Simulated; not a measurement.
**MnSb2O6: parallel and opposed starts**

A self-consistent run ends on one state, which hangs on the start. Several orders of MnSb2O6 are therefore started and their energies compared.

Program: an electronic-structure code. Level of theory: PBEsol with U = 4 eV on Mn d; plane-wave spin-polarised DFT, collinear, default PAW files, self-consistent single point. Results are calculated unless marked as measured.

**What experiment says.**

For MnSb2O6, trigonal chiral P321 (powder, 2.6 K), “Neutron scattering sum rules, symmetric exchanges, and helicoidal magnetism in MnSb2O6” (2023, arxiv:2304.05732) quotes earlier work: moment (ordered moment per Mn2+) 4.6 μB [from the authors' earlier powder diffraction; ordered moment reduced from the full S=5/2 …].

This is a report of a sequence of runs, with most program output left out.

In doubt: warnings of the run leave room for a lower electronic state (step 2), so energies may not be the lowest and differences between runs may mislead.

**1. Starting point**

The structure is trigonal, space group P321 (No. 150). The conventional cell has a = 8.802 Å, b = 8.802 Å, c = 4.721 Å, α = 90.00°, β = 90.00°, γ = 120.00°. Nearest to Mn lie 6 O at 2.15 to 2.23 Å. Nearest to Sb lie 6 O at 2.00 to 2.02 Å. Nearest to Sb lie 6 O at 1.95 Å. Nearest to Sb lie 6 O at 1.96 to 1.97 Å. Nearest to O lie 2 Sb at 1.95 to 2.01 Å and 1 Mn at 2.23 Å. O has 2 Sb at 1.96 to 2.02 Å and 1 Mn at 2.18 Å nearest. Farther neighbours and most contacts between anions are not listed.

**2. Start 1: ferro +++**

A self-consistent run from these starting moments shows which magnetic state they lead to.

All moments start parallel, the simplest order.

Input file input.yaml:

```yaml
crystal:
  lattice:
    - [8.802, 0.0, 0.0]
    - [-4.401, 7.6227556041, 0.0]
    - [0.0, 0.0, 4.721]
  atoms:
    - { symbol: Mn, position: [0.638, 0.0, 0.0], spin: 4.5 }
    - { symbol: Mn, position: [0.0, 0.638, 0.0], spin: 4.5 }
    - { symbol: Mn, position: [0.362, 0.362, 0.0], spin: 4.5 }
    - { symbol: Sb, position: [0.3074, 0.0, 0.5] }
    - { symbol: Sb, position: [0.0, 0.3074, 0.5] }
    - { symbol: Sb, position: [0.6926, 0.6926, 0.5] }
    - { symbol: Sb, position: [0.0, 0.0, 0.0] }
    - { symbol: Sb, position: [0.3333333333, 0.6666666667, 0.507] }
[... 15 atom lines left out ...]
    - { symbol: O, position: [0.1174, 0.5276, 0.73] }
    - { symbol: O, position: [0.5898, 0.4724, 0.27] }
    - { symbol: O, position: [0.8826, 0.4102, 0.27] }
    - { symbol: O, position: [0.5276, 0.1174, 0.27] }
magnetization:
  spin_polarized: true
kpoints:
  mp_grid: { grid: [4, 4, 6] }
hamiltonian:
  xc: pbesol
  hubbard: { sites: [{ species: Mn, l: d, u_eff: 4.0 }] }
scf:
  occupations: { method: fermi_dirac, width: 0.02 }
checkpoint:
  write: ground.run
  compress: false
  write_wavefunctions: false
  write_every: 100000
```

Started as:

```console
$ dft run input.yaml --threads 32 --pin off --max-ram 143360MiB --backend cuda --events-out ev --progress --plain --runs-dir out
```

It took 3.7 s on 1 × NVIDIA GB200 with 32 threads of Arm Neoverse V2, shared host; peak memory 1.4 GiB.

Site moment by element, in μB:

```tsv
element	atoms	mean	spread (r.m.s.)	least	largest
Mn	3	4.22	0.00	4.22	4.22
Sb	6	0.01	0.00	0.00	0.01
O	18	0.02	0.00	0.02	0.02
```

The atoms farthest from the mean of their element:

```tsv
atom	x, y, z (Å)	site moment (μB)
Sb7	0.00, 0.00, 0.00	0.00
Sb4	2.71, 0.00, 2.36	0.01
Sb5	-1.35, 2.34, 2.36	0.01
Sb6	3.05, 5.28, 2.36	0.01
Sb8	0.00, 5.08, 2.39	0.01
Sb9	4.40, 2.54, 2.33	0.01
O24	-1.29, 4.02, 3.45	0.02
O23	-0.27, 6.73, 3.45	0.02
```

The run ends ferromagnetic, with moments up to 4.22 μB.

**3. Start 2: ferri ++−**

Now an order with opposed moments, at the same cutoff and smearing.

The shells start from the occupation matrices of the lowest run so far, in the hope that the orders share one orbital state.

input.yaml, as its differences from that of step 2:

```diff
@@ -8,3 +8,3 @@
     - { symbol: Mn, position: [0.0, 0.638, 0.0], spin: 4.5 }
-    - { symbol: Mn, position: [0.362, 0.362, 0.0], spin: 4.5 }
+    - { symbol: Mn, position: [0.362, 0.362, 0.0], spin: -4.5 }
     - { symbol: Sb, position: [0.3074, 0.0, 0.5] }
@@ -39,5 +39,53 @@
   xc: pbesol
-  hubbard: { sites: [{ species: Mn, l: d, u_eff: 4.0 }] }
+  hubbard:
+    occupation_matrices:
+      a0_more:
+        matrix:
+          - [0.9977, 0.0, -0.0004, 0.0013, 0.0]
+          - [0.0, 0.9911, 0.0, 0.0, 0.0034]
+          - [-0.0004, 0.0, 0.9912, 0.0043, 0.0]
+          - [0.0013, 0.0, 0.0043, 0.9911, 0.0]
+          - [0.0, 0.0034, 0.0, 0.0, 0.9937]
+      a0_less:
+        matrix:
+          - [0.0254, 0.0, 0.0046, -0.0019, 0.0]
+          - [0.0, 0.0611, 0.0, 0.0, -0.0282]
+          - [0.0046, 0.0, 0.0603, -0.0304, 0.0]
+          - [-0.0019, 0.0, -0.0304, 0.0371, 0.0]
+          - [0.0, -0.0282, 0.0, 0.0, 0.0403]
+      a1_more:
+        matrix:
+          - [0.9977, 0.0003, 0.0002, -0.0006, -0.0011]
+          - [0.0003, 0.9912, 0.0, 0.0004, 0.0041]
+          - [0.0002, 0.0, 0.9911, 0.0036, 0.0004]
+          - [-0.0006, 0.0004, 0.0036, 0.993, -0.0011]
+          - [-0.0011, 0.0041, 0.0004, -0.0011, 0.9917]
+      a1_less:
+        matrix:
+          - [0.0254, -0.004, -0.0023, 0.001, 0.0017]
+          - [-0.004, 0.0605, -0.0004, -0.0009, -0.0298]
+          - [-0.0023, -0.0004, 0.0609, -0.0287, -0.0009]
+          - [0.001, -0.0009, -0.0287, 0.0395, -0.0014]
+          - [0.0017, -0.0298, -0.0009, -0.0014, 0.0379]
+      a2_more:
+        matrix:
+          - [0.9977, -0.0003, 0.0002, -0.0006, 0.0011]
+          - [-0.0003, 0.9912, 0.0, -0.0004, 0.0041]
+          - [0.0002, 0.0, 0.9911, 0.0036, -0.0004]
+          - [-0.0006, -0.0004, 0.0036, 0.993, 0.0011]
+          - [0.0011, 0.0041, -0.0004, 0.0011, 0.9917]
+      a2_less:
+        matrix:
+          - [0.0254, 0.004, -0.0023, 0.001, -0.0017]
+          - [0.004, 0.0605, 0.0004, 0.0009, -0.0298]
+          - [-0.0023, 0.0004, 0.0609, -0.0287, 0.0009]
+          - [0.001, 0.0009, -0.0287, 0.0395, 0.0014]
+          - [-0.0017, -0.0298, 0.0009, 0.0014, 0.0379]
+    sites:
+      - { site: 0, l: d, u_eff: 4.0, starting_ns: [{ spin: up, occupation_matrix: a0_more }, { spin: down, occupation_matrix: a0_less }] }
+      - { site: 1, l: d, u_eff: 4.0, starting_ns: [{ spin: up, occupation_matrix: a1_more }, { spin: down, occupation_matrix: a1_less }] }
+      - { site: 2, l: d, u_eff: 4.0, starting_ns: [{ spin: up, occupation_matrix: a2_less }, { spin: down, occupation_matrix: a2_more }] }
 scf:
   occupations: { method: fermi_dirac, width: 0.02 }
+  lower_state_search: "off"
 checkpoint:
```

Run time: 4.9 s. Hardware: 1 × NVIDIA GB200 with 32 threads; peak memory 1.9 GiB.

Site moment by element, in μB:

```tsv
element	atoms	mean	spread (r.m.s.)	least	largest
Mn	3	1.41	3.98	-4.22	4.22
Sb	6	0.00	0.00	0.00	0.00
O	18	0.01	0.01	-0.01	0.02
```

The atoms farthest from the mean of their element:

```tsv
atom	x, y, z (Å)	site moment (μB)
Mn3	1.59, 2.76, 0.00	-4.22
Mn1	5.62, 0.00, 0.00	4.22
Mn2	-2.81, 4.86, 0.00	4.22
O11	0.04, 1.61, 3.61	-0.01
O14	1.37, 0.83, 1.11	-0.01
O22	1.56, 4.50, 3.45	-0.01
O25	3.11, 3.60, 1.27	-0.01
O26	5.96, 3.13, 1.27	0.02
```

The run ends ferrimagnetic, with moments up to 4.22 μB, 0.495 meV an atom below the first run in free energy.

**4. Start 3: ferro +++**

The density is converged from the given moments; the state reached depends on that start.

The same order again, its shells started from the orbital state of the lowest run.

Input file input.yaml:

```yaml
crystal:
  lattice:
    - [8.802, 0.0, 0.0]
    - [-4.401, 7.6227556041, 0.0]
    - [0.0, 0.0, 4.721]
  atoms:
    - { symbol: Mn, position: [0.638, 0.0, 0.0], spin: 4.5 }
    - { symbol: Mn, position: [0.0, 0.638, 0.0], spin: 4.5 }
    - { symbol: Mn, position: [0.362, 0.362, 0.0], spin: 4.5 }
    - { symbol: Sb, position: [0.3074, 0.0, 0.5] }
    - { symbol: Sb, position: [0.0, 0.3074, 0.5] }
    - { symbol: Sb, position: [0.6926, 0.6926, 0.5] }
    - { symbol: Sb, position: [0.0, 0.0, 0.0] }
    - { symbol: Sb, position: [0.3333333333, 0.6666666667, 0.507] }
[... 15 atom lines left out ...]
    - { symbol: O, position: [0.1174, 0.5276, 0.73] }
    - { symbol: O, position: [0.5898, 0.4724, 0.27] }
    - { symbol: O, position: [0.8826, 0.4102, 0.27] }
    - { symbol: O, position: [0.5276, 0.1174, 0.27] }
magnetization:
  spin_polarized: true
kpoints:
  mp_grid: { grid: [4, 4, 6] }
hamiltonian:
  xc: pbesol
  hubbard:
    occupation_matrices:
      a0_more:
        matrix:
          - [0.9977, 0.0, -0.0004, 0.0013, 0.0]
          - [0.0, 0.991, 0.0, 0.0, 0.0034]
          - [-0.0004, 0.0, 0.991, 0.0044, 0.0]
          - [0.0013, 0.0, 0.0044, 0.9909, 0.0]
          - [0.0, 0.0034, 0.0, 0.0, 0.9935]
      a0_less:
        matrix:
          - [0.0255, 0.0, 0.0046, -0.0019, 0.0001]
          - [0.0, 0.0613, -0.0001, 0.0, -0.0283]
          - [0.0046, -0.0001, 0.0605, -0.0305, 0.0]
          - [-0.0019, 0.0, -0.0305, 0.0374, 0.0]
          - [0.0001, -0.0283, 0.0, 0.0, 0.0406]
      a1_more:
        matrix:
          - [0.9977, 0.0003, 0.0002, -0.0006, -0.0012]
          - [0.0003, 0.991, 0.0, 0.0004, 0.0042]
          - [0.0002, 0.0, 0.991, 0.0037, 0.0005]
          - [-0.0006, 0.0004, 0.0037, 0.9928, -0.0012]
          - [-0.0012, 0.0042, 0.0005, -0.0012, 0.9915]
      a1_less:
        matrix:
          - [0.0255, -0.004, -0.0023, 0.0009, 0.0017]
          - [-0.004, 0.0608, -0.0004, -0.0009, -0.03]
          - [-0.0023, -0.0004, 0.061, -0.0289, -0.0009]
          - [0.0009, -0.0009, -0.0289, 0.0398, -0.0014]
          - [0.0017, -0.03, -0.0009, -0.0014, 0.0382]
      a2_more:
        matrix:
          - [0.9977, -0.0003, 0.0002, -0.0007, 0.0012]
          - [-0.0003, 0.9909, 0.0, -0.0005, 0.0043]
          - [0.0002, 0.0, 0.9909, 0.0038, -0.0005]
          - [-0.0007, -0.0005, 0.0038, 0.9927, 0.0012]
          - [0.0012, 0.0043, -0.0005, 0.0012, 0.9913]
      a2_less:
        matrix:
          - [0.0256, 0.004, -0.0023, 0.001, -0.0017]
          - [0.004, 0.061, 0.0003, 0.001, -0.0302]
          - [-0.0023, 0.0003, 0.0613, -0.029, 0.001]
          - [0.001, 0.001, -0.029, 0.0401, 0.0013]
          - [-0.0017, -0.0302, 0.001, 0.0013, 0.0385]
    sites:
      - { site: 0, l: d, u_eff: 4.0, starting_ns: [{ spin: up, occupation_matrix: a0_more }, { spin: down, occupation_matrix: a0_less }] }
      - { site: 1, l: d, u_eff: 4.0, starting_ns: [{ spin: up, occupation_matrix: a1_more }, { spin: down, occupation_matrix: a1_less }] }
      - { site: 2, l: d, u_eff: 4.0, starting_ns: [{ spin: up, occupation_matrix: a2_more }, { spin: down, occupation_matrix: a2_less }] }
scf:
  occupations: { method: fermi_dirac, width: 0.02 }
  lower_state_search: "off"
checkpoint:
  write: ground.run
  compress: false
  write_wavefunctions: false
  write_every: 100000
```

Run time: 4.6 s. Hardware: 1 × NVIDIA GB200 with 32 threads; peak memory 1.9 GiB; 46 s of CPU time.

Site moment by element, in μB:

```tsv
element	atoms	mean	spread (r.m.s.)	least	largest
Mn	3	4.22	0.00	4.22	4.22
Sb	6	0.01	0.00	0.00	0.01
O	18	0.02	0.00	0.02	0.02
```

The atoms farthest from the mean of their element:

```tsv
atom	x, y, z (Å)	site moment (μB)
Sb7	0.00, 0.00, 0.00	0.00
Sb4	2.71, 0.00, 2.36	0.01
Sb5	-1.35, 2.34, 2.36	0.01
Sb6	3.05, 5.28, 2.36	0.01
Sb8	0.00, 5.08, 2.39	0.01
Sb9	4.40, 2.54, 2.33	0.01
O26	5.96, 3.13, 1.27	0.02
O23	-0.27, 6.73, 3.45	0.02
```

The run ends ferromagnetic, with moments up to 4.22 μB.

It ends on the same state as the earlier run of this order.

**5. Energies of the orders**

Lowest of the starts tried; no proof of the ground state. Ranking, by row:

```tsv
typed order	final state	order kept	energy over the lowest (meV an atom)	energy (meV a magnetic atom)	largest moment (μB)	net moment (μB a cell)	atoms
ferri ++-	ferrimagnetic	yes	0	0	4.22	5	27
ferro +++	ferromagnetic	yes	0.495	4.458	4.222	15	27
```

**6. Outcome**

```yaml
lowest_state_found: ferrimagnetic (typed ferri ++−)
largest_site_moment_in_that_state: 4.22 μB
net_moment_a_cell_in_that_state: 5 μB
next_state: ferromagnetic, 4.46 meV a magnetic atom higher
```

In words: Of the runs that finished, the ferrimagnetic state from the start «ferri ++−» lies lowest, with moments up to 4.22 μB, 4.5 meV a magnetic atom below the next, a ferromagnetic state. The moments on Mn change by no more than 1 % between the orders, so they keep their size. A coupling run on the lowest state with moments reads a negative rotation (-5.5 meV a cell at q = (0.00, 0.00, 0.17) of its cell, a point of a coarse mesh), so another order, collinear or not, may lie lower; for orders in the ranking the self-consistent energies outweigh this reading.

What this leaves open: Only 2 distinct end states were reached, which is no proof of the ground state: further patterns and wavevectors are not in the ranking. Computed site moments are spin alone, inside a sphere; measured ones hold the orbital part as well. The cell is a database entry; whether it is the phase that this substance takes at low temperature was not checked, so the results belong to this structure alone. The program's own search for lower states was off in the run that this rests on.

Computed beside measured:

```
        quantity  measured  PBEsol with U = 4 eV on Mn d
moment (Mn) (μB)       4.6                 4.22 (-8.3 %)
```

Measured values from arxiv:2304.05732 (2023).

How well it matches: The moment is off by -8.3 %. No cell relaxation is part of this session.

[Logs and program files are shortened in this print: banners, set-up blocks, solver, clock and traceback lines can be left out without a mark of their own.]

[Logs are printed without paths, hosts, clocks, repeated set-up lines and the standing remarks that a program may print on its own settings, such as how far it seeks lower states.]

[Hosts, paths, dates, database ids (printed as entryN), source tags and the programs' standing remarks are cut or masked in the printed files.]

[Where a cell is said to come from a database of computed structures, the database is the Materials Project.]
